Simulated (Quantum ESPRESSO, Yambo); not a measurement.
Planning a run of Yambo 5.3.0 on LiBr (Fm-3m). The input:

```
HF_and_locXC
gw0
dyson
em1d
rim_cut
RandQpts= 1000000
RandGvec= 1 RL
EXXRLvcs= 76 Ry
VXCRLvcs= 304 Ry
Chimod= "HARTREE"
% BndsRnXd
 1 | 71 |
%
NGsBlkXd= 9 Ry
% LongDrXd
 1 | 1 | 1 |
%
% GbndRnge
 1 | 71 |
%
DysSolver= "n"
ExtendOut
GrFnTpXd= "T"
% EnRngeXd
 0 | 10 | eV
%
% DmRngeXd
 0.1 | 0.6 | eV
%
ETStpsXd= 80
% QPkrange
 1 | 1 | 9 | 12 |
%
```

```sh
OMP_NUM_THREADS=1 mpirun -n 4 yambo -F gw10.in -J gw10 -C gw10 > gw10.log
```

The stored states that it reads are on a 4×4×4 mesh. The structure is cubic, space group Fm-3m (No. 225). The conventional cell has a = 5.501 Å, b = 5.501 Å, c = 5.501 Å, α = 90.00°, β = 90.00°, γ = 90.00°. Li has 6 Br at 2.75 Å nearest. Br has 6 Li at 2.75 Å nearest. Farther neighbours and most contacts between anions are not listed.

How long will it take on 4 MPI ranks of Arm Neoverse V2, shared host, and how much memory?

It took 58 s; on shared hardware allow 29 s to 1.9 min. Peak host memory was 1.6 GiB.

The screening grows as filled bands × empty bands × pairs of k points, times the square of the screening basis for the matrix.

[Paths, hosts, dates, memory and timing lines, banners, echoed tables and standing remarks are left out of the program output.]

[Logs are printed without paths, hosts, clocks, repeated set-up lines and the standing remarks that a program may print on its own settings, such as how far it seeks lower states.]

[Runs of the session that timed out or met a known fault of the program may be left out.]

[Hosts, paths, dates, database ids (printed as entryN), source tags and the programs' standing remarks are cut or masked in the printed files.]

[This study's Quantum ESPRESSO runs used version 7.5.]
